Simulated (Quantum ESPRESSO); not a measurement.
# Mesh convergence of the electronic dielectric constant of CsH in the CsCl structure

A linear-response calculation of the electronic dielectric constant is repeated on finer and finer meshes of wave vectors until the result stops moving. Going from 8 to 10 divisions nearly doubles the number of points before symmetry is used, so it pays to know beforehand what the finer mesh will change. Here the values at 4, 6 and 8 divisions are used to predict the value at 10 and the converged limit. The first attempt contains an error in one step, which a check exposes and which is then corrected.

The crystal is caesium hydride with one Cs and one H in a simple cubic cell, the CsCl structure. Under ordinary conditions the compound prefers the rock-salt structure. Starting structures of one or more of the runs came from the Materials Project.

## What a mesh sum leaves out

Write the dielectric constant as 1 plus the average over the Brillouin zone of a periodic function f(k), taken as one third of the trace of the tensor. Its denominators contain the energy differences between empty and filled bands at the same k. In the full calculation the response is also self-consistent, but small mesh errors pass through that step linearly and keep their dependence on N.

Expand f in lattice vectors R:

f(k) = Σ_R f_R exp(ik·R)

The mesh contains the points k = (2π/Na)(n₁, n₂, n₃), with each nᵢ running from 0 to N − 1. For a component with R = ma along one axis, the sum is geometric:

(1/N) Σₙ exp(2πi nm/N) = (1/N) [1 − exp(2πi m)] / [1 − exp(2πi m/N)] = 0

This holds unless m is a multiple of N, when every term is 1 and so is the average. The component R = 0 is the exact average. With ε∞ as the limit of an infinitely fine mesh, the error is therefore

ε(N) − ε∞ = Σ_{M≠0} f_{NM}

where M runs over the lattice vectors. The leading terms are the six with length Na. Let F(k) be f averaged over the two other directions. Then each of the six is

f_N = (a/2π) ∫ F(k) exp(−ikNa) dk, from −π/a to π/a

In a crystal with a gap, F is analytic in a strip around the real axis. Its half-width κ is set by the nearest branch point, where a filled and an empty band meet at complex k. Move the path down to k − is, with s < κ. The two end pieces cancel because the integrand is periodic, and

f_N = exp(−sNa) (a/2π) ∫ F(k − is) exp(−ikNa) dk

Since s may approach κ, the component falls essentially as exp(−κNa). A branch point with real part k₀ adds the phase exp(−ik₀Na). This is 1 for k₀ = 0 and (−1)ᴺ for k₀ = π/a, so both cases give 1 on even meshes.

Two approximations now enter: only the shortest supercell vectors are kept, and their slowly varying prefactor is replaced by a constant A. For even N,

ε(N) = ε∞ + A qᴺ, q = exp(−κa)

For meshes spaced by h divisions, the differences are

δ₁ = ε(6) − ε(4) = A q⁴(qʰ − 1)

δ₂ = ε(8) − ε(6) = A q⁶(qʰ − 1)

with h = 2. Hence ρ = δ₂/δ₁ = qʰ. The remaining differences form a geometric series, δ₂(ρ + ρ² + …), which gives

ε∞ = ε(8) + δ₂ρ/(1 − ρ)

## The three meshes

| quantity | symbol | value | unit | origin |
| --- | --- | --- | --- | --- |
| ε∞ on the mesh of 4×4×4 points | ε(4) | 4.721 | – | computed [1] |
| ε∞ on the mesh of 6×6×6 points | ε(6) | 4.306 | – | computed [1] |
| ε∞ on the mesh of 8×8×8 points | ε(8) | 4.259 | – | computed [1] |
| shortest lattice vector of the primitive cell | a | 3.625 | Å | from the cell |

[1] Computed: Quantum ESPRESSO 7.5, DFT LDA, scalar-relativistic, plane waves, JTH PAW pseudopotentials.

The differences and their ratio are

δ₁ = 4.306 − 4.721 = −0.415

δ₂ = 4.259 − 4.306 = −0.047

ρ = (−0.047)/(−0.415) = 0.113

The limit follows:

ε∞ = 4.259 + (−0.047) × 0.113/(1 − 0.113) = 4.253

At N = 10 the excess left at N = 8 has shrunk by one more factor ρ:

ε(10) = 4.253 + (4.259 − 4.253) × 0.113 = 4.254

The decay constant comes from the logarithm of the ratio, divided by the lattice vector:

κ = −ln ρ/a = −ln(0.113)/(3.625 Å) = 0.601 Å⁻¹

## A check that fails

The law should lead from the first mesh to the second. At N = 4 the excess over the limit is 4.721 − 4.253 = 0.468. Going to N = 6 lengthens Na by 2a, so this κ reduces the excess by

exp(−2κa) = 0.113² ≈ 0.013

That leaves about 0.006 and puts ε(6) at 4.259. The calculated value is 4.306; the law has landed on the value for N = 8.

The fault is in the step for κ. The ratio ρ describes the decay over two divisions, but it was treated as the decay over one. From ρ = qʰ = exp(−κha),

κ = −ln ρ/(ha) = −ln(0.113)/(2 × 3.625 Å) = 0.301 Å⁻¹

Now exp(−2κa) is 0.113, and the excess at N = 6 becomes 0.053, as the data require. The limit and the prediction for N = 10 stand, because they used ρ directly.

## How fine a mesh is needed

Setting the remaining excess equal to a thousandth of the limit gives

N₀.₁% = 8 + 2 ln[0.001 ε∞/(ε(8) − ε∞)]/ln ρ

N₀.₁% = 8 + 2 × ln(0.001 × 4.253/0.006)/ln(0.113) = 8 + 2 × (−0.3441)/(−2.180) = 8.3

The next even mesh is N = 10. The excess of 0.006 has only one significant figure, so the decimal in 8.3 carries little weight.

## The rival power law

If f had a singular point, as can happen when the gap vanishes, the error could come from the weight of that one point, 1/N³. Passing such a law through the two finest fitted meshes gives

A₃ = −δ₂/(1/6³ − 1/8³) = 0.047/(1/6³ − 1/8³) = 17.6

ε_pow(10) = 4.259 − 17.6 × (1/8³ − 1/10³) = 4.242

## Against the withheld mesh

| quantity | estimate | reference | unit | estimate less reference |
| --- | --- | --- | --- | --- |
| ε∞ at N = 10, exponential law | 4.254 | 4.251 (a) | – | +0.0030 |
| ε∞ at N = 10, 1/N³ law | 4.242 | 4.251 (a) | – | −0.0090 |

(a) Full calculation of the withheld mesh, by Quantum ESPRESSO 7.5, DFT LDA, scalar-relativistic, plane waves, JTH PAW pseudopotentials.

The reference is a full calculation with the same settings, so it tests the extrapolation in N and not the LDA. From N = 8 to N = 10 the calculated value falls by 0.008. The exponential law gives a fall of 0.005, and the 1/N³ law gives 0.017. The power law does no better than simply keeping the value at N = 8. This counts against the exponent 3, not against every power: a steeper one with a free exponent could also be passed through the three meshes. The reason for preferring the exponential is the gap between filled and empty bands, which the full calculation does find in this crystal.

The exponential law's miss of 0.003 is small, but larger than rounding explains. The withheld value already lies below the predicted limit of 4.253, so that limit is probably too high. The last two calculated differences have a ratio of about 0.17, against the fitted 0.113. If that ratio persisted, the limit would lie roughly 0.002 below the withheld value, and N = 10 would still meet the target of a thousandth.

A likely cause is the longer supercell vectors. If their terms have the same sign as the leading one, they enlarge δ₁ more than δ₂, make ρ too small and end the fall too early, which is the direction seen. The neglected power of N in front of the exponential can act either way, depending on its sign. Three meshes cannot separate the two effects.

The coarsest members of the series show another limit of the law.

Further members of the series, neither fitted nor withheld (the law needs three equally spaced meshes) (computed: Quantum ESPRESSO 7.5, DFT LDA, scalar-relativistic, plane waves, JTH PAW pseudopotentials):

| N | ε∞ |
| --- | --- |
| 2 | 11.860 |
| 3 | 4.064 |

These are steps of a convergence series, not results for the material. The value at N = 3 lies below the limit, while all the even meshes lie above it. All these meshes contain the zone centre, so a small direct gap there alone would raise the odd meshes too. The sign therefore points to large contributions near the zone boundary, which even meshes sample with too much weight and odd meshes miss. The value at N = 3 lies only about 0.19 below the fitted limit, whereas the even-mesh law carried back to N = 3 would give an error of rough size 1.4. Contributions with k₀ = 0 and k₀ = π/a thus probably cancel in part on odd meshes, and the law fitted here should be used for even meshes only.

Wall times in the study that this comes from, which may hold more runs than are used here (LDA, CsH, 2 atoms, cutoff 40 Ry), all on 2 MPI ranks of Intel Xeon 6975P-C (Granite Rapids), shared host:

| program | run | k-mesh | wall time |
| --- | --- | --- | --- |
| Quantum ESPRESSO's pw.x | cell relaxation | 6×6×6 | 18 s |
| Quantum ESPRESSO's pw.x | SCF | 6×6×6 | 3 s |
| Quantum ESPRESSO's pw.x | SCF | 2×2×2 | 2.9 s |
| Quantum ESPRESSO's ph.x | phonons by linear response (altered settings) | 2×2×2 | 16 s |
| Quantum ESPRESSO's pw.x | SCF | 3×3×3 | 2.5 s |
| Quantum ESPRESSO's ph.x | phonons by linear response (altered settings) | 3×3×3 | 16 s |
| Quantum ESPRESSO's pw.x | SCF | 4×4×4 | 2.9 s |
| Quantum ESPRESSO's ph.x | phonons by linear response (altered settings) | 4×4×4 | 20 s |
| Quantum ESPRESSO's ph.x | phonons by linear response | 6×6×6 | 29 s |
| Quantum ESPRESSO's pw.x | SCF | 8×8×8 | 4.3 s |
| Quantum ESPRESSO's ph.x | phonons by linear response | 8×8×8 | 40 s |
| Quantum ESPRESSO's pw.x | SCF | 10×10×10 | 6.1 s |
| Quantum ESPRESSO's ph.x | phonons by linear response | 10×10×10 | 55 s |

Each time is that of one step. Some steps read the files of earlier runs, which need not all be listed here.
